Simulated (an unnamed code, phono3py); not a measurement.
# Calculated records

```json
{"subject": "KBr (Fm-3m): lattice thermal conductivity", "lattice_ang": [[-0.0, 3.1858, 3.1858], [3.1858, 0.0, 3.1858], [3.1858, 3.1858, -0.0]], "atoms": [["K", 0.0, 1.0, 1.0], ["Br", 0.5, 0.5, 0.5]], "method": "DFT LDA, scalar-relativistic, plane waves, PAW", "program": "unnamed code", "settings_of_one_run": "cutoff 420 eV, 6×6×6 k-mesh, fixed occupations, third order supercell 3×3×3, pair cutoff 4.655 Å, distances inside cutoff 2, atoms in the supercell 54, q-mesh of the transport sums 17×17×17, isotopes natural, dipole term asked on, 6×6×6 q-mesh", "cost": "5 runs, 19 min in all on 16 threads of Arm Neoverse N1, shared host (the runs of this entry)", "notes": "The program’s warnings: rigid motions undeclared. A measured thermal conductivity near room temperature is 3.4 W/m/K (arXiv:1611.05714); the calculated 5.50 W/m/K differs by +62 %. The relaxed cell is 10 % smaller in volume than the database cell, which stiffens most phonons and usually raises κ; no run here tested that. Four-phonon, defect and boundary scattering, which are left out, would lower the calculated value; thermal expansion is left out too. The conductivities include the coherence part between close branches; the shares for grains, isotopes, branches and paths are of the relaxation-time populations alone. Cubic couplings among atoms farther apart than the pair cutoff are dropped, and neither the cutoff nor the q-mesh was shown to be converged here.", "results": {"highest_frequency": "172.1 cm⁻¹", "debye_temperature_from_the_second_moment": "196 K", "kappa_at_300_k_relaxation_time": "5.182 W/m/K", "kappa_at_300_k_full_solution": "5.499 W/m/K", "mean_free_path_at_half_of_kappa": "17.3 nm", "share_of_kappa_above_the_three_lowest_branches": "0.05"}}
```

[Logs are printed without paths, hosts, clocks, repeated set-up lines and the standing remarks that a program may print on its own settings, such as how far it seeks lower states.]

[Hosts, paths, dates, database ids (printed as entryN), source tags and the programs' standing remarks are cut or masked in the printed files.]

[A step with changed settings may run another functional than the one named; its input shows which.]
